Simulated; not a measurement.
# CaO (Fm-3m): Pb_Ca, q = 0, part 2 of 2

Wanted: the geometry of Pb_Ca at charge 0 in CaO (Fm-3m), and the states that it brings. We take a cell of 54 host atoms with 1 Ca taken out and 1 Pb put in.

Plane-wave PAW DFT, r2SCAN; relaxation and single points of a defect supercell.

So far: The structure; Relaxation, r2SCAN.

## Step 3: Single point

Level of this step: plane-wave PAW DFT, r2SCAN; single point of a neutral defect supercell on the structure relaxed with r2SCAN; PAW set soft_1.

Defect states can disperse in a cell of this size, so the energy is taken again at a 2×2×2 shifted mesh, on the relaxed structure. This run also reports how far each state near the gap is spread.

The sampling is now a 2×2×2 shifted mesh.

File q0.point/input.yaml:

```yaml
crystal:
  checkpoint: "../q0.relax.run"
  host: checkpoint
basis:
  ecutwfc: 500
  xc_grid: 2
hamiltonian:
  xc: r2scan
  pseudopotentials: { kind: paw, paw: { folder: soft_1 } }
kpoints:
  mp_grid: { grid: [2, 2, 2], shift: [0.5, 0.5, 0.5] }
scf:
  occupations: { method: fermi_dirac, width: 0.01 }
  max_iter: 60
output:
  forces: true
  eigenvalues: true
  charged_corrections:
    epsilon: 3.85
    static_epsilon: 16.67
    defect_position: [0.666667, 0.666667, 0.333333]
  eigenstates: { localisation: true }
  populations: true
  band_densities: [{ bands: [v1, v1] }, { bands: [c1, c1] }]
  write_density: true
  write_potential: true
  volumetric_format: npy
checkpoint:
  read: "../q0.relax.run"
  write: "../q0.point.run"
  compress: false
  write_wavefunctions: false
  write_every: 100000
```

On the command line:

```
dft run input.yaml --threads 4 --pin off --max-ram 7536MiB --backend cpu --events-out ev --progress --plain --runs-dir out
```

Numbers of over 12 decimals in the logs are rounded to 6 here.

The log of the run:

```text
[...]
crystal.checkpoint: the structure is that of <dir>, a `relax` run, at its step 6: its result, under r2scan at a charge of 0 e; 54 atoms read, 0 with a starting moment; crystal.structure_sha256 for this input is
[...]
Crystal: 54 atoms, lattice volume = 744.345 Å³
Basis set: ecut = 500 eV, 18883 PW (Γ), exchange–correlation on 150×150×150 points (8 copies of the dense FFT grid, shifted against one another)
Bands: 272, of which v1, the nominal top of the filled ones, is band 218 counted from 1 (217 counted from 0)
Symmetry: 1 space group operations
[...]
k-points: 4 of 8 (time reversal used)
[...]
Stability of the state it starts from, as read at its close in the unpolarized treatment: not read negative (Ritz values of 1 − χ₀K, real part plus size of imaginary part, from 1.0 to 1.9, by its mixing steps under no symmetry)
[...]
SCF iter   6: F=-74737.087496 eV  HF=-74737.087496 eV  |F-HF|=1.78e-8  |Δ(HF+E_count)|=   5.99e-8  Δρ=2.35e-6  dr2=3.07e-8  dr2_τ=5.12e-9  ethr=2.29e-11  ⟨swp⟩=18.8  Hψ=8906  notcnv=0
SCF 1 converged in 6 iterations: F = -74737.087496 eV  dr2 = 3.07e-8
[...]
SCF converged after 6 iterations
Free energy (F): -74737.087496 eV
[...]
Internal energy: -74737.087496 eV  (E = F + TS)
E sigma→0 (E₀):  -74737.087496 eV
Fermi energy:    10.450915 eV
[...]
--- Forces (eV/Å), atoms counted from 1 ---
  atom   1  Ca    -0.00396750    -0.00703101    -0.00689847
  atom   2  O     -0.00938518    -0.00935761     0.00158934
  [... 25 atoms left out ...]
  atom  28  O     -0.01356541    -0.01420733    -0.02353473
  [... 3 atoms left out ...]
  atom  32  O     -0.01298247    -0.02974798    -0.01302186
  [... 1 atom left out ...]
  atom  34  O      0.03317239     0.01530988     0.01083904
  atom  35  Ca    -0.00360270    -0.00255874     0.00690840
  [... 8 atoms left out ...]
  atom  44  O     -0.01940412    -0.01261781    -0.01284032
  [... 1 atom left out ...]
  atom  46  O      0.01157694     0.02318067     0.01311258
  atom  47  Ca    -0.00342172    -0.00568144     0.00886970
  [... 2 atoms left out ...]
  atom  50  O      0.00926973     0.01230042     0.02769593
  atom  51  Pb    -0.00959974    -0.00213541    -0.00019772
  [... 1 atom left out ...]
  atom  53  Ca    -0.00408478    -0.00346175     0.00347484
  [... 1 atom left out ...]
  max |Σ_I F_I| component: 8.53e-2 eV/Å
--- Band table (eV) ---
[...]
[... further k-points left out ...]
--- Löwdin populations: 54 sites ---
  site symbol       q [e]
     0     Ca      8.3328
     1      O      7.3675
  [... 25 atoms left out ...]
    27      O      7.2619
  [... 3 atoms left out ...]
    31      O      7.2616
  [... 1 atom left out ...]
    33      O      7.2609
    34     Ca      8.3310
  [... 8 atoms left out ...]
    43      O      7.2622
  [... 1 atom left out ...]
    45      O      7.2615
    46     Ca      8.3310
  [... 2 atoms left out ...]
    49      O      7.2612
    50     Pb     13.3612
  [... 1 atom left out ...]
    52     Ca      8.3312
  [... 1 atom left out ...]
  spilling = 0.017630 (of n_electrons = 436.000000)
--- Band densities, each state counted as filled ---
  window                                       electrons  max residual (eV)  cut levels
  bands: [v1, v1]                               2.000000             3.4e-9           0
  bands: [c1, c1]                               2.000000             1.9e-4           0
```

Elapsed: 1.7 min, on 4 threads of Arm Neoverse V1, shared host; peak memory 4.8 GiB.

Under r2SCAN at a 2×2×2 shifted mesh the largest force component on this structure is 0.03 eV/Å.

States next to the filling edge at the first k-point, on the run's own zero (eigenstates.tsv). The participation number counts the atoms that a state is spread over, of 54; bands count from 0.

```tsv
spin	band	energy (eV)	occupation	participation	largest share on	share
both	212	7.225	2.00	27.4	O18	0.06
both	213	7.225	2.00	26.8	O2	0.06
both	214	7.346	2.00	28.2	O16	0.05
both	215	7.517	2.00	29.3	O10	0.04
both	216	7.517	2.00	29.3	O22	0.04
both	217	8.715	2.00	8.5	Pb51	0.20
both	218	12.330	0.00	45.8	Ca5	0.03
both	219	12.399	0.00	44.5	Ca27	0.03
both	220	12.399	0.00	44.5	Ca17	0.03
both	221	12.765	0.00	33.9	Pb51	0.08
both	222	12.853	0.00	43.8	Pb51	0.04
```

Under r2SCAN at the first k-point of a 2×2×2 shifted mesh, the highest filled state is spread over 8 of 54 atoms, and the lowest empty one, 3.61 eV above it, is spread over 46 of 54 atoms.

Valence electrons by atom (Löwdin), nearest atoms first, with the excess over far atoms of the same element, which can also hold differences between inequivalent host sites (the log counts sites from 0):

```tsv
atom	distance from the centre (Å)	electrons	excess
Pb51	0.01	13.361	-
O34	2.50	7.261	-0.107
O46	2.51	7.262	-0.107
O28	2.51	7.262	-0.106
O50	2.51	7.261	-0.107
O32	2.52	7.262	-0.107
O44	2.52	7.262	-0.106
Ca53	3.40	8.331	-0.004
```

Smooth density of the highest filled band in the ac plane at fractional y = 0.667, through the centre, with atoms of Ca and Pb within 0.45 Å of it.

Ten even steps from '0' (-0.25 Å⁻³) to '9' (0.08 Å⁻³), each cell a mean:
```
77777777777777777777777777777
77777777777777777777777777777
77777777777777777777777777777
77777777777777777777777777777
77777777777777777777777777777
77777777777777777777777777777
77777777777777777777777777777
77777777777777777777777777777
77777777777777777777777777777
77777777777777777777777777777
77777777777777777777777777777
77777777777777777777777777777
77777777777777778888777777777
77777777777777789999877777777
77777777777777789977998777777
77777777777777789940499777777
77777777777777778983389877777
77777777777777777899999877777
77777777777777777788998877777
77777777777777777777787777777
77777777777777777777777777777
77777777777777777777777777777
77777777777777777777777777777
77777777777777777777777777777
```
Columns run along a (10.2 Å), rows up along c (10.2 Å). Atoms in or near the plane, at fractional coordinates: Ca at (0.00, 0.00), Ca at (0.00, 0.33), Ca at (0.00, 0.67), Ca at (0.33, 0.00), Ca at (0.33, 0.33), Ca at (0.33, 0.67), Ca at (0.67, 0.00), Pb at (0.67, 0.33), Ca at (0.67, 0.67).

Smooth density of the lowest empty band in the ac plane at fractional y = 0.667, through the centre, with atoms of Ca and Pb within 0.45 Å of it.

Ten steps, logarithmic in the rise over the least value, from '0' (0.04 × 1e-2 Å⁻³) to '9' (1.08 × 1e-2 Å⁻³), each cell a mean:
```
99987778999997767899998666789
99887777899987777789998655568
78766677777877777777887665566
67766667766666667766777666666
77776667776666667777677766677
87777777887655567898777777888
99877789999766667999987777899
99976779999986667999998767899
99986667899997777899998666799
99986666689887777788998666678
78876655678876666667887655667
67776665667765555566777765666
67777666667766533456677776666
87777778888776540035667777888
99776789999876653356566677999
99876679999986665578755667899
99987677999997766567754566789
99987777899998776655421456778
77777777777777777665431246677
66666677766666677766654445677
66556677776665567776666555677
86556678888766667898776666788
98666679999876667999887777899
99876679999987667999997767899
```
Columns run along a (10.2 Å), rows up along c (10.2 Å). Atoms in or near the plane, at fractional coordinates: Ca at (0.00, 0.00), Ca at (0.00, 0.33), Ca at (0.00, 0.67), Ca at (0.33, 0.00), Ca at (0.33, 0.33), Ca at (0.33, 0.67), Ca at (0.67, 0.00), Pb at (0.67, 0.33), Ca at (0.67, 0.67).

Electrostatic potential energy in the ac plane at fractional y = 0.667, through the centre, with atoms of Ca and Pb within 0.45 Å of it. With pseudopotentials it is smooth inside the atoms' cores, unlike the true potential.

Ten even steps from '0' (-57 eV) to '9' (12 eV), each cell a mean:
```
00489998510168999730037999962
44589999864468999985457999997
88899999998889999999888999999
99999999999999999999999999999
99999999999999999999999999999
89999987678999998767899999877
36899986224799998422589999742
02699996100389998500058999730
01489998510269999740037999962
54689999864478999986457999997
88899999998889999999888999999
99999999999999999999999999999
99999999999999999889999999999
89999987778999997556899999877
36899986224799996333479999742
02699996100489997344447999730
00489998510268999634435899962
54689999864478999964335899997
88899999998889999998778999999
99999999999999999999999999999
99999999999999999999999999999
89999987778999998777999999877
36899986224799998522589999742
02699996100389998500158999730
```
Columns run along a (10.2 Å; values clipped at the 3rd and 97th percentile), rows up along c (10.2 Å). Atoms in or near the plane, at fractional coordinates: Ca at (0.00, 0.00), Ca at (0.00, 0.33), Ca at (0.00, 0.67), Ca at (0.33, 0.00), Ca at (0.33, 0.33), Ca at (0.33, 0.67), Ca at (0.67, 0.00), Pb at (0.67, 0.33), Ca at (0.67, 0.67).

From the caveats of place-levels on the r2SCAN run of this state at a 2×2×2 shifted mesh, each cut to its opening words:

- charge 0: its alignment with the host at atomic sites is doubtful: the cell is too small to show whether the defect's potential has decayed: take a larger one

## Step 4: Summary of results

| Property | Result |
| --- | --- |
| charge | 0 |
| total moment | none, the run has no spin polarisation |
| energy gained in the first finished relaxation of this state as set up | 1.28 eV, from the randomly displaced start |
| largest displacement from the ideal sites | 0.12 Å |
| neighbours of Pb51 | O 2.51, O 2.51, O 2.51, O 2.51, O 2.51, O 2.52 Å |
| move of Pb51 off its site | 0.00 Å |
| highest filled state at the first k-point | spread over 8 of 54 atoms |
| lowest empty state at the first k-point | 3.61 eV above it, spread over 46 of 54 atoms |

At charge 0 the cell relaxes by 1.28 eV from its start (a figure that depends in part on that start) in its first finished relaxation; after the last one (r2SCAN) atoms stand up to 0.12 Å from the ideal sites; at the first k-point the highest filled state is spread over 8 of 54 atoms and the lowest empty one lies 3.61 eV above it. place-levels (r2SCAN) holds charge 0 at 0 μB, and puts (+1/0) at 1.18 eV and (0/−1) at 4.23 eV (with band filling) above the valence top, with a gap of 4.20 eV. The energy fell by 1.276 eV from the randomly displaced start; against the sites as typed, O44 ends farthest off, by 0.12 Å, once the mean shift is taken out. What this leaves open: r2SCAN makes the gap too small and tends to spread out bound carriers; spin–orbit coupling, which can matter with heavy atoms, is left out.

[Logs are printed without paths, hosts, clocks, repeated set-up lines and the standing remarks that a program may print on its own settings, such as how far it seeks lower states.]

[Hosts, paths, dates, database ids (printed as entryN), source tags and the programs' standing remarks are cut or masked in the printed files.]

[A defect's name tells the site on which it was built; relaxed atoms can leave that site.]

[For some hosts the program warned that the k-mesh of the response run may be too coarse for force constants and the static dielectric constant; such warnings are not shown here.]
